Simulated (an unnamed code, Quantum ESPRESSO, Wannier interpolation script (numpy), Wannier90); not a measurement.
# TiAu: anomalous Hall and Nernst conductivities from Wannier functions, part 2 of 2

Wanted: a Wannier model of TiAu with spin–orbit coupling, checked against the run, and its Hall response.

Quantum ESPRESSO and Wannier90; PBEsol, plane waves, spinors with spin–orbit coupling; Wannier interpolation.

So far. Step 2 (SCF on spinors): The run ends ferromagnetic, in the typed pattern.

**7. Hall conductivity by postw90**

Level of this step: PBEsol plane-wave DFT on spinors with spin-orbit coupling, PseudoDojo norm-conserving fully relativistic potentials; Wannier interpolation, rigid bands, intrinsic parts; majority spin along the axis (Wannier90).

postw90 sums the same curvature point by point at zero temperature, here on a coarse mesh as a check of size and sign.

The input, w.win:

```
(the same file with)
berry = true
berry_task = ahc
berry_kmesh = 12 12 12
berry_curv_adpt_kmesh = 3
berry_curv_adpt_kmesh_thresh = 50
fermi_energy_min = 16.2601
fermi_energy_max = 18.2601
fermi_energy_step = 0.1
```

On the command line:

```bash
$ OMP_NUM_THREADS=1 mpirun -n 2 postw90.x w > ahc.out
```

Log:

```text
[excerpt: banners, tables of k-points and intermediate centres left out]
                                    SYSTEM
                                    ------
                              Lattice Vectors (Ang)
                    a_1     3.254000   0.000000   0.000000
                    a_2     0.000000   3.254000   0.000000
                    a_3     0.000000   0.000000   3.254000
                   Unit Cell Volume:      34.45503  (Ang^3)
                        Reciprocal-Space Vectors (Ang^-1)
                    b_1     1.930911   0.000000   0.000000
                    b_2     0.000000   1.930911   0.000000
                    b_3     0.000000   0.000000   1.930911
 *----------------------------------------------------------------------------*
 |   Site       Fractional Coordinate          Cartesian Coordinate (Ang)     |
 +----------------------------------------------------------------------------+
 | ti   1   0.50000   0.50000   0.50000   |    1.62700   1.62700   1.62700    |
 | au   1   0.00000   0.00000   0.00000   |    0.00000   0.00000   0.00000    |
 *----------------------------------------------------------------------------*
 *-------------------------------- POSTW90 -----------------------------------*
 |  Number of Wannier Functions               :                36             |
 |  Number of electrons per state             :                 1             |
 |  Scissor shift applied to conduction bands :             0.000             |
 |  Number of valence bands                   :       not defined             |
 |  Fermi energy     :      21 steps from   16.260 to   18.260 eV             |
 |  Output verbosity (1=low, 5=high)          :                 1             |
 |  Timing Level (1=low, 5=high)              :                 1             |
[... cut ...]
 ==========     0.0000     0.0000  -367.3189
 Fermi energy (ev):   17.2601
  Points triggering refinement:   28( 1.62%)
 AHC (S/cm)       x          y          z
 ==========     0.0000     0.0000  -435.0253
 Fermi energy (ev):   17.3601
  Points triggering refinement:    8( 0.46%)
 AHC (S/cm)       x          y          z
 ==========     0.0000    -0.0000   -77.2291
 Fermi energy (ev):   17.4601
  Points triggering refinement:    4( 0.23%)
 AHC (S/cm)       x          y          z
 ==========    -0.0000    -0.0000   285.7940
 Fermi energy (ev):   17.5601
  Points triggering refinement:    0( 0.00%)
 AHC (S/cm)       x          y          z
 ==========     0.0000    -0.0000   194.2637
 Fermi energy (ev):   17.6601
  Points triggering refinement:   56( 3.24%)
 AHC (S/cm)       x          y          z
 ==========    -0.0000     0.0000    67.1067
 Fermi energy (ev):   17.7601
  Points triggering refinement:    0( 0.00%)
 AHC (S/cm)       x          y          z
 ==========    -0.0000     0.0000   352.7811
 Fermi energy (ev):   17.8601
  Points triggering refinement:    4( 0.23%)
 AHC (S/cm)       x          y          z
 ==========    -0.0000     0.0000  -137.0750
 Fermi energy (ev):   17.9601
  Points triggering refinement:   36( 2.08%)
 AHC (S/cm)       x          y          z
 ==========    -0.0000    -0.0000    80.1848
 Fermi energy (ev):   18.0601
  Points triggering refinement:    4( 0.23%)
 AHC (S/cm)       x          y          z
 ==========    -0.0000     0.0000    18.8772
 Fermi energy (ev):   18.1601
  Points triggering refinement:    0( 0.00%)
 AHC (S/cm)       x          y          z
 ==========     0.0000     0.0000   -48.6001
 Fermi energy (ev):   18.2601
  Points triggering refinement:   16( 0.93%)
 AHC (S/cm)       x          y          z
 ==========    -0.0000     0.0000   -87.1259
 *===========================================================================*
 *===========================================================================*
 All done: postw90 exiting
```

T = 0 K, mesh [12, 12, 12]. Table of anomalous Hall conductivity, xy by shift of the Fermi energy, zero at the Fermi energy typed for the model:

| shift of the Fermi energy (eV) | anomalous Hall conductivity, xy (S/cm) |
| --- | --- |
| -1.000 | 192 |
| -0.900 | 46 |
| -0.800 | 390 |
| -0.700 | 357 |
| -0.600 | 169 |
| -0.500 | -106 |
| -0.400 | -30 |
| -0.300 | -97.9 |
| -0.200 | 56.1 |
| -0.100 | -367 |
| 0.000 | -435 |
| 0.100 | -77.2 |
| 0.200 | 286 |
| 0.300 | 194 |
| 0.400 | 67.1 |
| 0.500 | 353 |
| 0.600 | -137 |
| 0.700 | 80.2 |
| 0.800 | 18.9 |
| 0.900 | -48.6 |
| 1.000 | -87.1 |

The scan is centred on the Fermi energy typed for the model. At zero temperature and on this coarse mesh it is a rough check.

**8. Berry-phase sums**

The Berry curvature peaks sharply where spin–orbit coupling splits states near the Fermi energy, so the sum is repeated on finer meshes, and a temperature smooths the occupation step.

A script takes Wannier90's subspace and gauge as they are, with no iterations of its own, and reads the exact spin matrices. Pairs of states closer than 0.02 eV are damped in the spin and orbital sums (the key broadening serves the optics alone). Meshes are rounded to multiples of the Wannier mesh, and the results are averaged over the point group, which imposes its zeros and equalities. Vectors are given as (σ_yz, σ_zx, σ_xy). The axis is that of the majority spin, which the programs print as a positive magnetization (up less down electrons); the magnetic moment of electrons points against their spin, so papers that count along it give the other sign.

The input, berry.in:

```
seed = w
model = wannier90
reduce_mesh = true
fermi_energy = 17.26010
temperature = 300
threads = 2
electrons = 15
moments = -0.000 0.000 0.778  0.000 0.000 0.099
meshes = 20 20 20  44 44 44  64 64 64
outer_window = 8.23 55.47
frozen_window = 8.23 20.26
broadening = 0.1
plane = -0.5 -0.5 -0.0  1 0 0  0 1 0
plane_points = 61
node_window = 0.2
node_mesh = 14
```

On the command line:

```bash
$ python berry.py berry.in
```

Log:

```text
Wannier interpolation of Berry-phase quantities

 bands 74, functions 36, k-points 64 (4 4 4), neighbours 6
 states in the outer window: 66 to 73; frozen: 20 to 24
 subspace: Omega_I = 27.6699 A^2 [...]; least singular value of the projections 1.54e-01; [...]; share on the trial orbitals 0.9924
 total spread 47.4490 A^2
   n      centre (A)                     spread (A^2)
   1    1.6270    1.6270    1.6270     2.0985
   2    1.6270    1.6270    1.6270     2.0972
   3    1.6270    1.6270    1.6270     2.0690
   4    1.6270    1.6270    1.6270     2.0954
   5    1.6270    1.6270    1.6270     2.0691
   6    1.6270    1.6270    1.6270     2.0949
[...]
sums are averaged over 16 operations of the point group (8 with time reversal)
 Fermi level of the model for 15 electrons at 300 K: 17.2372 eV (-23 meV from the typed one)
 model ready after 8 s

 anomalous Hall conductivity at the Fermi level (S/cm)
   mesh            T = 0: yz          zx          xy    |  T: yz          zx          xy       seconds   points summed
   20   20   20          0.0         0.0      -693.2  |         0.0         0.0      -634.8      11.1      8000
   44   44   44          0.0         0.0      -612.7  |         0.0         0.0      -774.2      11.4      8064
   64   64   64          0.0         0.0      -644.4  |         0.0         0.0      -683.6      34.8     25920
 mesh 20 20 20: spin Hall z:xy x:yz y:zx     537.4     417.7     362.6; orbital    3295.9    2907.8    2803.5; Nernst   0.000   0.000  -2.005
 mesh 44 44 44: spin Hall z:xy x:yz y:zx     558.6     404.5     370.2; orbital    3309.0    2974.6    2765.6; Nernst   0.000   0.000  -2.620
 mesh 64 64 64: spin Hall z:xy x:yz y:zx     541.3     402.8     368.8; orbital    3294.8    3025.8    2824.3; Nernst   0.000   0.000  -1.877
 largest part removed by the averaging on the shifted mesh 20 20 20 (noise of model and mesh): ahc 10, shc 20, ohc 106

 at the Fermi level, T = 300 K: states below 15.000, density of states 2.050 /eV a cell
 anomalous Nernst conductivity yz zx xy (A/(m K)):     0.000     0.000    -1.877
 plasma energies xx yy zz (eV):    3.871    3.871    3.890
 spin moment of the model (muB):    0.000    0.000    1.024
 orbital moment about the atoms (muB):   0.0000   0.0000   0.0519
 spin Hall conductivity ((hbar/e) S/cm); rows current, columns field
   x         0.0        0.0        0.0
             0.0        0.0      402.8
             0.0     -368.8        0.0
   y         0.0        0.0     -402.8
             0.0        0.0        0.0
           368.8        0.0        0.0
   z         0.0      541.3        0.0
          -541.3        0.0        0.0
             0.0        0.0        0.0
 orbital (atom-centred) Hall conductivity ((hbar/e) S/cm); rows current, columns field
   x         0.0        0.0        0.0
             0.0        0.0     3025.8
             0.0    -2824.3        0.0
   y         0.0        0.0    -3025.8
             0.0        0.0        0.0
          2824.3        0.0        0.0
   z         0.0     3294.8        0.0
         -3294.8        0.0        0.0
             0.0        0.0        0.0
[...]
curvature map on 61 x 61 points: largest |Omega| x y z (A^2)        0.0        0.0      110.6

 touching points of neighbouring bands within 0.2 eV: 40 found (7 s; the search isn't exhaustive)
    k (fractional)              lower band  E-EF (eV)  Chern number
   0.5000   0.0000  -0.4940       15       0.014 line or unresolved
   0.0000   0.5000  -0.4940       15       0.014 line or unresolved
   0.0000   0.5000   0.0177       17       0.049 line or unresolved
   0.5000   0.0000   0.0177       17       0.049 line or unresolved
   0.2451  -0.2772   0.0000       15       0.054 line or unresolved
  -0.2772   0.2451   0.0000       15       0.054 line or unresolved
   0.2195   0.2195   0.2149       13      -0.100       -1
  -0.2195  -0.2195  -0.2149       13      -0.100       +1
   0.2195   0.2195  -0.2149       13      -0.100       +1
   0.5000   0.0552   0.1144       16       0.069 line or unresolved
   0.0552   0.5000   0.1144       16       0.069 line or unresolved
   0.2459  -0.2105  -0.2079       13      -0.114 line or unresolved
  -0.2105   0.2459  -0.2079       13      -0.114 line or unresolved
  -0.2195  -0.2195   0.2149       13      -0.100       -1
  -0.2847   0.0000  -0.2847       14      -0.111 line or unresolved
   0.0000  -0.2847  -0.2847       14      -0.111 line or unresolved
  -0.2105   0.2459   0.2079       13      -0.114 line or unresolved
   0.2459  -0.2105   0.2079       13      -0.114 line or unresolved
   0.0000   0.3205   0.3203       15      -0.057 line or unresolved
   0.3205   0.0000   0.3203       15      -0.057 line or unresolved
  -0.2437  -0.2771   0.0000       15       0.057 line or unresolved
  -0.3472   0.0250  -0.5000       15       0.115 line or unresolved
   0.0250  -0.3472  -0.5000       15       0.115 line or unresolved
   0.5000   0.0000  -0.3521       15       0.124 line or unresolved
   0.0000   0.5000  -0.3521       15       0.124 line or unresolved
   0.0000   0.2847   0.2847       14      -0.111 line or unresolved
   0.2847   0.0000   0.2847       14      -0.111 line or unresolved
  -0.2732   0.0000   0.3207       14      -0.189 line or unresolved
   0.0000  -0.2732   0.3207       14      -0.189 line or unresolved
   0.0000   0.3212  -0.2726       14      -0.190 line or unresolved
   0.3212   0.0000  -0.2726       14      -0.190 line or unresolved
  -0.2195   0.2195   0.2149       13      -0.100       -1
   0.2195  -0.2195   0.2149       13      -0.100       -1
   0.2376   0.1473   0.5000       15      -0.092 line or unresolved
   0.1473   0.2376   0.5000       15      -0.092 line or unresolved
   0.5000   0.0000   0.3521       15       0.124 line or unresolved
   0.0000   0.5000   0.3521       15       0.124 line or unresolved
  -0.3205   0.0000  -0.3203       15      -0.057 line or unresolved
   0.0000  -0.3205  -0.3203       15      -0.057 line or unresolved
   0.3205   0.0000  -0.3203       15      -0.057 line or unresolved

 done after 77 s
```

Wall time 77 s (2 threads); peak memory 0.35 GiB.

The model could not be held against a path, so its sums are not taken as properties.

Numbers from this step:

| Quantity | Value |
| --- | --- |
| least singular value of the projections | 0.1544 |

**9. Spin Hall conductivity by postw90**

postw90 gives one component by its own formula, as a check of size and sign.

The input, w.win:

```
(the same file with)
berry = true
berry_task = shc
shc_method = qiao
berry_kmesh = 12 12 12
shc_alpha = 1
shc_beta = 2
shc_gamma = 3
kubo_adpt_smr = false
kubo_smr_fixed_en_width = 0.1
fermi_energy_min = 16.2601
fermi_energy_max = 18.2601
fermi_energy_step = 0.1
```

On the command line:

```bash
$ OMP_NUM_THREADS=1 mpirun -n 2 postw90.x w > shc.out
```

Log:

```text
[excerpt: banners, tables of k-points and intermediate centres left out]
                                    SYSTEM
                                    ------
                              Lattice Vectors (Ang)
                    a_1     3.254000   0.000000   0.000000
                    a_2     0.000000   3.254000   0.000000
                    a_3     0.000000   0.000000   3.254000
                   Unit Cell Volume:      34.45503  (Ang^3)
                        Reciprocal-Space Vectors (Ang^-1)
                    b_1     1.930911   0.000000   0.000000
                    b_2     0.000000   1.930911   0.000000
                    b_3     0.000000   0.000000   1.930911
 *----------------------------------------------------------------------------*
 |   Site       Fractional Coordinate          Cartesian Coordinate (Ang)     |
 +----------------------------------------------------------------------------+
 | ti   1   0.50000   0.50000   0.50000   |    1.62700   1.62700   1.62700    |
 | au   1   0.00000   0.00000   0.00000   |    0.00000   0.00000   0.00000    |
 *----------------------------------------------------------------------------*
 *-------------------------------- POSTW90 -----------------------------------*
 |  Number of Wannier Functions               :                36             |
 |  Number of electrons per state             :                 1             |
 |  Scissor shift applied to conduction bands :             0.000             |
 |  Number of valence bands                   :       not defined             |
 |  Fermi energy     :      21 steps from   16.260 to   18.260 eV             |
 |  Output verbosity (1=low, 5=high)          :                 1             |
 |  Timing Level (1=low, 5=high)              :                 1             |
[... cut ...]
 +----------------------------------------------------------------------------+
 | Completeness relation is fully satisfied [Eq. (B1), PRB 56, 12847 (1997)]  |
 +----------------------------------------------------------------------------+
 |                  b_k Vectors (Ang^-1) and Weights (Ang^2)                  |
 |                  ----------------------------------------                  |
 |            No.         b_k(x)      b_k(y)      b_k(z)        w_b           |
 |            ---        --------------------------------     --------        |
 +----------------------------------------------------------------------------+
 |                           b_k Directions (Ang^-1)                          |
 |                           -----------------------                          |
 |            No.           x           y           z                         |
 |            ---        --------------------------------                     |
 +----------------------------------------------------------------------------+
 Reading restart information from file w.chk :
 written on   at 20:45:39 ... done
 Reading overlaps from w.mmn in get_AA_R
 Reading spin matrices from w.spn in get_SS_R : Created
 Reading spin matrices from w.spn in get_SHC_R : Created
 Reading overlaps from w.mmn in get_SHC_R
 Properties calculated in module  b e r r y
   * Spin Hall Conductivity
     Qiao's SHC (Phys.Rev.B 98.214402)
     Fermi energy scan
 Calculation started
   k-points       wall      diff
 Interpolation grid: 12 12 12
 Using fixed smearing
       fixed smearing width    0.100 eV
 Output data files related to Spin Hall conductivity:
   * w-shc-fermiscan.dat
 All done: postw90 exiting
```

T = 0 K, mesh [12, 12, 12]. Table of spin Hall conductivity, z:xy by shift of the Fermi energy, zero at the Fermi energy typed for the model:

| shift of the Fermi energy (eV) | spin Hall conductivity, z:xy ((hbar/e) S/cm) |
| --- | --- |
| -1.000 | -28.4 |
| -0.900 | 276 |
| -0.800 | -117 |
| -0.700 | 91.9 |
| -0.600 | -41.9 |
| -0.500 | -85.1 |
| -0.400 | 204 |
| -0.300 | -76.2 |
| -0.200 | -53.1 |
| -0.100 | 423 |
| 0.000 | 605 |
| 0.100 | 327 |
| 0.200 | 64.3 |
| 0.300 | 3.3 |
| 0.400 | 14.9 |
| 0.500 | 29 |
| 0.600 | 42.3 |
| 0.700 | 65 |
| 0.800 | -80.9 |
| 0.900 | -112 |
| 1.000 | -26.5 |

The scan is centred on the Fermi energy typed for the model. At zero temperature and on this coarse mesh it is a rough check.

**10. Outcome**

```
Hall conductivities : none obtained
```

No Hall value is taken from this chain: the model could not be checked on a path, as told above.

[Logs and program files are shortened in this print: banners, set-up blocks, solver, clock and traceback lines can be left out without a mark of their own.]

[Logs are printed without paths, hosts, clocks, repeated set-up lines and the standing remarks that a program may print on its own settings, such as how far it seeks lower states.]

[Hosts, paths, dates, database ids (printed as entryN), source tags and the programs' standing remarks are cut or masked in the printed files.]

[Where a cell is said to come from a database of computed structures, the database is the Materials Project.]

[Lattice constants of own cells that a recipe calls measured were typed without a cited source.]

[This study's Quantum ESPRESSO runs used version 7.5.]
